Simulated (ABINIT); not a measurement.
# Beyond one shot: MgO (P6_3/mmc), part 2 of 3

How far does self-consistency move the gap of MgO (P6_3/mmc)?

ABINIT 10.8.3; LDA and many-body steps on it, plane waves. Known limits of the many-body steps: not at the basis limit; coarse k mesh.

So far. Step 5 (evGW0, cycle 1): Against G0W0 in ABINIT (3×3×4 mesh, 45 bands, screening to 106.1 eV, Godby-Needs plasmon pole), the gap moves by +0.410 eV. This first cycle still uses the starting levels; it takes the full correction, at all points of the mesh, and its linearised value is 5.529 eV. Step 6 (evGW0, cycle 2): Against the cycle before, the gap moves by −0.058 eV.

### Step 7. evGW0, cycle 3

Level of this step: evGW0 on LDA, plane waves, norm-conserving pseudopotentials (ABINIT).

The input, run.abi:

```
acell 3*1.0 Angstrom
rprim 
  3.486377862706 0.000000000024 0.000000000000
  -1.743188931373 3.019291796283 0.000000000000
  0.000000000000 0.000000000000 4.178041220000
ntypat 2
znucl 12 8
natom 4
typat 1 1 2 2
xred 
  0.666666666667 0.333333333333 0.750000000000
  0.333333333333 0.666666666667 0.250000000000
  0.666666666667 0.333333333333 0.250000000000
  0.333333333333 0.666666666667 0.750000000000
pp_dirpath "pseudos"
pseudos "Mg.upf, O.upf"
ecut 38
ngkpt 3 3 4
nshiftk 1
shiftk 0 0 0
kptopt 1
chksymbreak 0
istwfk *1
occopt 1
irdwfk 1
optdriver 4
nband 45
gwcalctyp 10
ecutsigx 38
symsigma 1
nkptgw 9
kptgw 
  0.0000000000 0.0000000000 0.0000000000
  0.3333333333 0.0000000000 0.0000000000
  0.3333333333 0.3333333333 0.0000000000
  0.0000000000 0.0000000000 0.2500000000
  0.3333333333 0.0000000000 0.2500000000
  0.3333333333 0.3333333333 0.2500000000
  0.0000000000 0.0000000000 0.5000000000
  0.3333333333 0.0000000000 0.5000000000
  0.3333333333 0.3333333333 0.5000000000
bdgw 
  11 32
  11 32
  11 32
  11 32
  11 32
  11 32
  11 32
  11 32
  11 32
ecuteps 3.9
irdscr 1
ppmodel 1
irdqps 1
indata_prefix "in"
outdata_prefix "out"
tmpdata_prefix "tmp"
```

On the command line:

```console
$ OMP_NUM_THREADS=1 mpirun -n 4 abinit run.abi > log
```

The program printed:

```text
.Version 10.8.3 of ABINIT. v10.8.2 released Aug 2026.

 Symmetries : space group P6_3/m m c (#194); Bravais hP (primitive hexag.)
[... echo of the input left out ...]
== DATASET  1 ==================================================================
-   mpi_nproc: 4, omp_nthreads: 1 (-1 if OMP is not activated)

--- !DatasetInfo
iteration_state: {dtset: 1, }
dimensions: {natom: 4, nkpt: 9, mband: 45, nsppol: 1, nspinor: 1, nspden: 1, mpw: 3333, }
cutoff_energies: {ecut:  38.0, pawecutdg:  -1.0, }
[...]
.  kptgw no:  3; Maximum DeltaE = (   0.009  -0.000) for band index: 20
[...]
.  kptgw no:  8; Maximum DeltaE = (   0.001  -0.000) for band index: 21
.  kptgw no:  9; Maximum DeltaE = (   0.020  -0.002) for band index: 21

== END DATASET(S) ==============================================================
================================================================================

 -outvars: echo values of variables after computation  --------
           etotal      0.0000000000E+00
            nband          45
             nkpt           9
          spgroup         194
 [... the other variables as echoed above ...]

 Calculation completed.
```

It took 41 s on 4 MPI ranks of Arm Neoverse V1, shared host; peak memory 1.3 GiB.

This step gave:

```
quasiparticle gap on the mesh                         : 5.873 eV
gap of the density functional on the mesh             : 3.366 eV
k of the valence top                                  : 0, 0, 0
k of the conduction bottom                            : 0, 0, 0
least direct quasiparticle gap on the computed points : 5.873 eV
```

Against the cycle before, the gap moves by −0.008 eV.

### Step 8. Screening, 3×3×4 mesh, 45 bands, screening to 106.1 eV

This step: RPA screening on LDA, plane waves, norm-conserving pseudopotentials.

The input, run.abi:

```
acell 3*1.0 Angstrom
rprim 
  3.486377862706 0.000000000024 0.000000000000
  -1.743188931373 3.019291796283 0.000000000000
  0.000000000000 0.000000000000 4.178041220000
ntypat 2
znucl 12 8
natom 4
typat 1 1 2 2
xred 
  0.666666666667 0.333333333333 0.750000000000
  0.333333333333 0.666666666667 0.250000000000
  0.666666666667 0.333333333333 0.250000000000
  0.333333333333 0.666666666667 0.750000000000
pp_dirpath "pseudos"
pseudos "Mg.upf, O.upf"
ecut 38
ngkpt 3 3 4
nshiftk 1
shiftk 0 0 0
kptopt 1
chksymbreak 0
istwfk *1
occopt 1
irdwfk 1
optdriver 3
nband 45
ecuteps 3.9
inclvkb 2
awtr 1
symchi 1
gwcalctyp 10
mbpt_sciss 2.990 eV
nqptdm 1
qptdm 
  0 0 0
indata_prefix "in"
outdata_prefix "out"
tmpdata_prefix "tmp"
```

The program printed:

```text
.Version 10.8.3 of ABINIT. v10.8.2 released Aug 2026.

 Symmetries : space group P6_3/m m c (#194); Bravais hP (primitive hexag.)
[... echo of the input left out ...]
== DATASET  1 ==================================================================
-   mpi_nproc: 4, omp_nthreads: 1 (-1 if OMP is not activated)

--- !DatasetInfo
iteration_state: {dtset: 1, }
dimensions: {natom: 4, nkpt: 9, mband: 45, nsppol: 1, nspinor: 1, nspden: 1, mpw: 3333, }
cutoff_energies: {ecut:  38.0, pawecutdg:  -1.0, }
electrons: {nelect:   3.20000000E+01, charge:   0.00000000E+00, occopt:   1.00000000E+00, tsmear:   1.00000000E-02, }

 SCREENING: Calculation of the susceptibility and dielectric matrices

 Based on a program developped by R.W. Godby, V. Olevano, G. Onida, and L. Reining.
 Incorporated in ABINIT by V. Olevano, G.-M. Rignanese, and M. Torrent.
.Using double precision arithmetic ; gwpc =  8

[... cell and pseudopotentials left out ...]
--------------------------------------------------------------------------------

 ==== K-mesh for the wavefunctions ====
 Number of points in the irreducible wedge :     9
[... list of points left out ...]
 Together with 24 symmetry operations and time-reversal symmetry
 yields    36 points in the full Brillouin Zone.

 ==== Q-mesh for the screening function ====
 Number of points in the irreducible wedge :     9
[... list of points left out ...]
 Together with 24 symmetry operations and time-reversal symmetry
 yields    36 points in the full Brillouin Zone.

 setmesh: FFT mesh size selected  =    24x   24x   30
          total number of points  =        17280

 vcoul_init : cutoff-mode = AUXILIARY_FUNCTION
 q-points for optical limit:   1
     1)      0.000010    0.000020    0.000030

 Dielectric matrix will be calculated only for some
 selected q points provided by the user through the input variables
 nqptdm and qptdm

- screening: taking advantage of time-reversal symmetry
- Maximum band index for partially occupied states nbvw = 16
- Remaining bands to be divided among processors   nbcw = 29
- Number of bands treated by each node ~7

 rdqps: reading QP wavefunctions of the previous step
        looking for file in_QPS
 file not found, 1st iteration initialized with KS eigenelements

 screening : performing a first self-consistency
 update of the energies in W by a scissor operator
 applying a scissor operator of [eV] :   2.990

 Number of electrons calculated from density =   32.0000; Expected =   32.0000
 average of density, n =  0.107820
 r_s =    1.3034
 omega_plasma =   31.6742 [eV]

 calculating chi0 at frequencies [eV] :
  1    0.000000E+00    0.000000E+00
  2    0.000000E+00    3.167424E+01

--------------------------------------------------------------------------------
  q-point number  1        q = ( 0.000000, 0.000000, 0.000000) [r.l.u.]
--------------------------------------------------------------------------------
[... chi0 elements left out ...]
 For q-point:  0.000010 0.000020 0.000030
  dielectric constant =   2.5202
  dielectric constant without local fields =   2.6601

  Average fulfillment of the sum rule on Im[epsilon] for q-point    1 :     29.65  [%]
[... wings left out ...]
== END DATASET(S) ==============================================================
================================================================================

 -outvars: echo values of variables after computation  --------
           etotal      0.0000000000E+00
            nband          45
             nkpt           9
          spgroup         194
 [... the other variables as echoed above ...]

 Calculation completed.
```

Wall time 3.9 s (4 MPI ranks); peak memory 0.5 GiB.

Numbers from this step:

```
ε∞ with local fields, on this mesh, along the program's q direction : 2.520
the same without local fields                                       : 2.660
plasma frequency                                                    : 31.67 eV
plane waves in the screening matrix                                 : 109
```

This screening uses the functional's bands under a rigid shift, the mean opening of the cycle before.

### Step 9. Screening, 3×3×4 mesh, 45 bands, screening to 106.1 eV

This step: RPA screening on LDA from quasiparticle energies, plane waves, norm-conserving pseudopotentials.

run.abi, as its differences from that of step 8:

```diff
@@ -31,7 +31,14 @@
 symchi 1
+irdqps 1
 gwcalctyp 10
-mbpt_sciss 2.990 eV
-nqptdm 1
+nqptdm 8
 qptdm 
-  0 0 0
+  0.3333333333 0.0000000000 0.0000000000
+  0.3333333333 0.3333333333 0.0000000000
+  0.0000000000 0.0000000000 0.2500000000
+  0.3333333333 0.0000000000 0.2500000000
+  0.3333333333 0.3333333333 0.2500000000
+  0.0000000000 0.0000000000 0.5000000000
+  0.3333333333 0.0000000000 0.5000000000
+  0.3333333333 0.3333333333 0.5000000000
 indata_prefix "in"
```

The input, mrgscr.stdin:

```
2
merged
q0_SCR
out_SCR
1
```

On the command line:

```console
$ OMP_NUM_THREADS=1 mpirun -n 4 abinit run.abi > log; mrgscr < mrgscr.stdin
```

The program printed:

```text
.Version 10.8.3 of ABINIT. v10.8.2 released Aug 2026.

 Symmetries : space group P6_3/m m c (#194); Bravais hP (primitive hexag.)
[... echo of the input left out ...]
== DATASET  1 ==================================================================
-   mpi_nproc: 4, omp_nthreads: 1 (-1 if OMP is not activated)

--- !DatasetInfo
iteration_state: {dtset: 1, }
dimensions: {natom: 4, nkpt: 9, mband: 45, nsppol: 1, nspinor: 1, nspden: 1, mpw: 3333, }
cutoff_energies: {ecut:  38.0, pawecutdg:  -1.0, }
[...]
q-point number  1        q = ( 0.333333, 0.000000, 0.000000) [r.l.u.]
--------------------------------------------------------------------------------
[... chi0 elements left out ...]
  Average fulfillment of the sum rule on Im[epsilon] for q-point    2 :     40.97  [%]

--------------------------------------------------------------------------------
  q-point number  2        q = ( 0.333333, 0.333333, 0.000000) [r.l.u.]
--------------------------------------------------------------------------------
[... chi0 elements left out ...]
  Average fulfillment of the sum rule on Im[epsilon] for q-point    3 :     37.03  [%]

 [... 6 further q-points ...]
```

It took 7.5 s on 4 MPI ranks; peak memory 0.52 GiB; 30 s of CPU time.

This step gave:

* plasma frequency: 31.67 eV
* plane waves in the screening matrix: 109

This screening reads the quasiparticle levels of the cycle before.

### Step 10. evGW, cycle 1

This step: evGW on LDA, plane waves, norm-conserving pseudopotentials.

run.abi, as its differences from that of step 9:

```diff
@@ -25,12 +25,10 @@
 irdwfk 1
-optdriver 3
+optdriver 4
 nband 45
-ecuteps 3.9
-inclvkb 2
-awtr 1
-symchi 1
-irdqps 1
 gwcalctyp 10
-nqptdm 8
-qptdm 
+ecutsigx 38
+symsigma 1
+nkptgw 9
+kptgw 
+  0.0000000000 0.0000000000 0.0000000000
   0.3333333333 0.0000000000 0.0000000000
@@ -43,2 +41,16 @@
   0.3333333333 0.3333333333 0.5000000000
+bdgw 
+  11 32
+  11 32
+  11 32
+  11 32
+  11 32
+  11 32
+  11 32
+  11 32
+  11 32
+ecuteps 3.9
+irdscr 1
+ppmodel 1
+irdqps 1
 indata_prefix "in"
```

On the command line:

```console
$ OMP_NUM_THREADS=1 mpirun -n 4 abinit run.abi > log
```

The program printed:

```text
.Version 10.8.3 of ABINIT. v10.8.2 released Aug 2026.

 Symmetries : space group P6_3/m m c (#194); Bravais hP (primitive hexag.)
[... echo of the input left out ...]
== DATASET  1 ==================================================================
-   mpi_nproc: 4, omp_nthreads: 1 (-1 if OMP is not activated)

--- !DatasetInfo
iteration_state: {dtset: 1, }
dimensions: {natom: 4, nkpt: 9, mband: 45, nsppol: 1, nspinor: 1, nspden: 1, mpw: 3333, }
cutoff_energies: {ecut:  38.0, pawecutdg:  -1.0, }
[...]
.  kptgw no:  3; Maximum DeltaE = (   0.319   0.000) for band index: 20
[...]
.  kptgw no:  8; Maximum DeltaE = (   0.350   0.000) for band index: 21
.  kptgw no:  9; Maximum DeltaE = (   0.370  -0.004) for band index: 21

== END DATASET(S) ==============================================================
================================================================================

 -outvars: echo values of variables after computation  --------
           etotal      0.0000000000E+00
            nband          45
             nkpt           9
          spgroup         194
 [... the other variables as echoed above ...]

 Calculation completed.
```

The job ended after 41 s (4 MPI ranks; peak memory 1.3 GiB; 2.7 min of CPU time).

Numbers from this step:

- quasiparticle gap on the mesh: 6.535 eV
- gap of the density functional on the mesh: 3.366 eV
- k of the valence top: 0, 0, 0
- k of the conduction bottom: 0, 0, 0
- least direct quasiparticle gap on the computed points: 6.535 eV

Against G0W0 in ABINIT (3×3×4 mesh, 45 bands, screening to 106.1 eV, Godby-Needs plasmon pole), the gap moves by +1.006 eV.

### Step 11. Screening, 3×3×4 mesh, 45 bands, screening to 106.1 eV

This step: RPA screening on LDA, plane waves, norm-conserving pseudopotentials.

The input, run.abi:

```
acell 3*1.0 Angstrom
rprim 
  3.486377862706 0.000000000024 0.000000000000
  -1.743188931373 3.019291796283 0.000000000000
  0.000000000000 0.000000000000 4.178041220000
ntypat 2
znucl 12 8
natom 4
typat 1 1 2 2
xred 
  0.666666666667 0.333333333333 0.750000000000
  0.333333333333 0.666666666667 0.250000000000
  0.666666666667 0.333333333333 0.250000000000
  0.333333333333 0.666666666667 0.750000000000
pp_dirpath "pseudos"
pseudos "Mg.upf, O.upf"
ecut 38
ngkpt 3 3 4
nshiftk 1
shiftk 0 0 0
kptopt 1
chksymbreak 0
istwfk *1
occopt 1
irdwfk 1
optdriver 3
nband 45
ecuteps 3.9
inclvkb 2
awtr 1
symchi 1
gwcalctyp 10
mbpt_sciss 3.705 eV
nqptdm 1
qptdm 
  0 0 0
indata_prefix "in"
outdata_prefix "out"
tmpdata_prefix "tmp"
```

The program printed:

```text
.Version 10.8.3 of ABINIT. v10.8.2 released Aug 2026.

 Symmetries : space group P6_3/m m c (#194); Bravais hP (primitive hexag.)
[... echo of the input left out ...]
== DATASET  1 ==================================================================
-   mpi_nproc: 4, omp_nthreads: 1 (-1 if OMP is not activated)

--- !DatasetInfo
iteration_state: {dtset: 1, }
dimensions: {natom: 4, nkpt: 9, mband: 45, nsppol: 1, nspinor: 1, nspden: 1, mpw: 3333, }
cutoff_energies: {ecut:  38.0, pawecutdg:  -1.0, }
[...]
[... chi0 elements left out ...]
 For q-point:  0.000010 0.000020 0.000030
  dielectric constant =   2.4449
  dielectric constant without local fields =   2.5744

  Average fulfillment of the sum rule on Im[epsilon] for q-point    1 :     30.34  [%]
[... wings left out ...]
== END DATASET(S) ==============================================================
================================================================================

 -outvars: echo values of variables after computation  --------
           etotal      0.0000000000E+00
            nband          45
             nkpt           9
          spgroup         194
 [... the other variables as echoed above ...]

 Calculation completed.
```

Wall time 3.9 s (4 MPI ranks); peak memory 0.51 GiB; 15 s of CPU time.

Numbers from this step:

```
ε∞ with local fields, on this mesh, along the program's q direction : 2.445
the same without local fields                                       : 2.574
plasma frequency                                                    : 31.67 eV
plane waves in the screening matrix                                 : 109
```

This screening uses the functional's bands under a rigid shift, the mean opening of the cycle before.

### Step 12. Screening, 3×3×4 mesh, 45 bands, screening to 106.1 eV

This step: RPA screening on LDA from quasiparticle energies, plane waves, norm-conserving pseudopotentials.

run.abi, as its differences from that of step 11:

```diff
@@ -31,7 +31,14 @@
 symchi 1
+irdqps 1
 gwcalctyp 10
-mbpt_sciss 3.705 eV
-nqptdm 1
+nqptdm 8
 qptdm 
-  0 0 0
+  0.3333333333 0.0000000000 0.0000000000
+  0.3333333333 0.3333333333 0.0000000000
+  0.0000000000 0.0000000000 0.2500000000
+  0.3333333333 0.0000000000 0.2500000000
+  0.3333333333 0.3333333333 0.2500000000
+  0.0000000000 0.0000000000 0.5000000000
+  0.3333333333 0.0000000000 0.5000000000
+  0.3333333333 0.3333333333 0.5000000000
 indata_prefix "in"
```

mrgscr.stdin is that of step 9.

On the command line:

```console
$ OMP_NUM_THREADS=1 mpirun -n 4 abinit run.abi > log; mrgscr < mrgscr.stdin
```

The program printed:

```text
.Version 10.8.3 of ABINIT. v10.8.2 released Aug 2026.

 Symmetries : space group P6_3/m m c (#194); Bravais hP (primitive hexag.)
[... echo of the input left out ...]
== DATASET  1 ==================================================================
-   mpi_nproc: 4, omp_nthreads: 1 (-1 if OMP is not activated)

--- !DatasetInfo
iteration_state: {dtset: 1, }
dimensions: {natom: 4, nkpt: 9, mband: 45, nsppol: 1, nspinor: 1, nspden: 1, mpw: 3333, }
cutoff_energies: {ecut:  38.0, pawecutdg:  -1.0, }
[...]
q-point number  1        q = ( 0.333333, 0.000000, 0.000000) [r.l.u.]
--------------------------------------------------------------------------------
[... chi0 elements left out ...]
  Average fulfillment of the sum rule on Im[epsilon] for q-point    2 :     42.10  [%]

--------------------------------------------------------------------------------
  q-point number  2        q = ( 0.333333, 0.333333, 0.000000) [r.l.u.]
--------------------------------------------------------------------------------
[... chi0 elements left out ...]
  Average fulfillment of the sum rule on Im[epsilon] for q-point    3 :     37.94  [%]

 [... 6 further q-points ...]
```

The job ended after 7.4 s (4 MPI ranks; peak memory 0.52 GiB; 29 s of CPU time).

Numbers from this step:

```yaml
plasma_frequency: 31.67 eV
plane_waves_in_the_screening_matrix: 109
```

This screening reads the quasiparticle levels of the cycle before.

### Step 13. evGW, cycle 2

This step: evGW on LDA, plane waves, norm-conserving pseudopotentials.

run.abi, as its differences from that of step 12:

```diff
@@ -25,12 +25,10 @@
 irdwfk 1
-optdriver 3
+optdriver 4
 nband 45
-ecuteps 3.9
-inclvkb 2
-awtr 1
-symchi 1
-irdqps 1
 gwcalctyp 10
-nqptdm 8
-qptdm 
+ecutsigx 38
+symsigma 1
+nkptgw 9
+kptgw 
+  0.0000000000 0.0000000000 0.0000000000
   0.3333333333 0.0000000000 0.0000000000
@@ -43,2 +41,16 @@
   0.3333333333 0.3333333333 0.5000000000
+bdgw 
+  11 32
+  11 32
+  11 32
+  11 32
+  11 32
+  11 32
+  11 32
+  11 32
+  11 32
+ecuteps 3.9
+irdscr 1
+ppmodel 1
+irdqps 1
 indata_prefix "in"
```

On the command line:

```console
$ OMP_NUM_THREADS=1 mpirun -n 4 abinit run.abi > log
```

The program printed:

```text
.Version 10.8.3 of ABINIT. v10.8.2 released Aug 2026.

 Symmetries : space group P6_3/m m c (#194); Bravais hP (primitive hexag.)
[... echo of the input left out ...]
== DATASET  1 ==================================================================
-   mpi_nproc: 4, omp_nthreads: 1 (-1 if OMP is not activated)

--- !DatasetInfo
iteration_state: {dtset: 1, }
dimensions: {natom: 4, nkpt: 9, mband: 45, nsppol: 1, nspinor: 1, nspden: 1, mpw: 3333, }
cutoff_energies: {ecut:  38.0, pawecutdg:  -1.0, }
[...]
.  kptgw no:  3; Maximum DeltaE = (  -0.057  -0.000) for band index: 14
[...]
.  kptgw no:  8; Maximum DeltaE = (  -0.055  -0.000) for band index: 16
.  kptgw no:  9; Maximum DeltaE = (   0.056   0.000) for band index: 19

== END DATASET(S) ==============================================================
================================================================================

 -outvars: echo values of variables after computation  --------
           etotal      0.0000000000E+00
            nband          45
             nkpt           9
          spgroup         194
 [... the other variables as echoed above ...]

 Calculation completed.
```

It took 41 s on 4 MPI ranks; peak memory 1.3 GiB.

This step gave:

```
quasiparticle gap on the mesh                         : 6.643 eV
gap of the density functional on the mesh             : 3.366 eV
k of the valence top                                  : 0, 0, 0
k of the conduction bottom                            : 0, 0, 0
least direct quasiparticle gap on the computed points : 6.643 eV
```

Against the cycle before, the gap moves by +0.108 eV.

(Continued in part 3 of 3.)

[Paths, hosts, dates, memory and timing lines, banners, echoed tables and standing remarks are left out of the program output.]

[Logs are printed without paths, hosts, clocks, repeated set-up lines and the standing remarks that a program may print on its own settings, such as how far it seeks lower states.]

[Runs of the session that timed out or met a known fault of the program may be left out.]

[Hosts, paths, dates, database ids (printed as entryN), source tags and the programs' standing remarks are cut or masked in the printed files.]

[G0W0 gaps are taken among the corrected bands and points alone; a level outside them can change the order at an edge.]

[Where the unnamed code stands beside ABINIT at settings called matched, ABINIT's density can come from a denser mesh and the files from another edition; pairs whose starting gaps differed by over 0.03 eV were left out, so agreement reads better than it is.]
